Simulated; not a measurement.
**AlP (F-43m): least direct gap against volume**

The cell of AlP (F-43m) is scaled evenly and the response computed anew at each volume, on one mesh.

Symmetry: F-43m, No. 216, cubic system. Conventional cell: a = 5.451 Å, b = 5.451 Å, c = 5.451 Å, α = 90.00°, β = 90.00°, γ = 90.00°. P on site c is surrounded by 4 Al at 2.36 Å. Al on site a is surrounded by 4 P at 2.36 Å.

Method: PBE, independent particles, k-mesh 8×8×8 with interpolation inside its cells, Gaussian parameter 0.1 eV.

Launch of the response step: `dft run input.yaml --threads 4 --pin off --max-ram 8192MiB --backend cpu --events-out ev --progress --plain --runs-dir out`. The series took 18 s in all, on 4 threads of Arm Neoverse V1 (shared host).

```tsv
V/V₀	V (Å³, primitive cell)	least direct gap (eV)
0.94	38.06	3.679
0.96	38.87	3.681
0.98	39.68	?
1.00	40.49	3.350
1.02	41.30	3.181
1.04	42.11	3.017
1.06	42.92	2.857
```

For small changes the quantity should be close to linear in ln V.

Working, on the rows shown:

| x = ln(V/V₀) | y = least direct gap |
| --- | --- |
| -0.0618754 | 3.679 |
| -0.040822 | 3.681 |
| 0 | 3.35 |
| 0.0198026 | 3.181 |
| 0.0392207 | 3.017 |
| 0.0582689 | 2.857 |

Means: x̄ = 0.0024325, ȳ = 3.2942. Σ(x − x̄)(y − ȳ) = -0.07819, Σ(x − x̄)² = 0.01079. Slope = -0.07819 / 0.01079 = -7.25; intercept = ȳ − slope · x̄ = 3.3118. The line misses the rows shown by up to 0.081 eV, in a bent pattern, so a parabola y = c₀ + c₁x + c₂x² is fitted. The sums Σx = 0.01459485, Σx² = 0.010820675, Σx³ = -3.8985522e-05, Σx⁴ = 3.1482784e-05, Σy = 19.765, Σxy = -0.030110053 and Σx²y = 0.035808069 in the three normal equations give c₀ = 3.3606, c₁ = -7.412, c₂ = -26.83; the parabola misses the rows by at most 0.063 eV.

Task: Predict the last column of the withheld row from the fit.

Result: At x = -0.020203 the parabola gives y = 3.4994 eV. The run gave 3.524 eV, so the interpolation is off by 0.025 eV, 3 % of the range in the table.

Between the rows on either side of x = 0 the slope is (3.181 − 3.524) / (0.019803 − (-0.020203)) = -8.574. That is a volume deformation potential of -8.6 eV: the least direct gap on this mesh widens by 86 meV for each per cent of compression. The slopes between neighbouring rows jump (0.095, -7.6, -8.6, -8.5, -8.4, -8.4), which marks a change of the band edge or numerical noise, so this slope is rough. The cell comes from an older database entry, whose edges can be off by a per cent or so. PBE gaps are as a rule too small.

[Logs are printed without paths, hosts, clocks, repeated set-up lines and the standing remarks that a program may print on its own settings, such as how far it seeks lower states.]
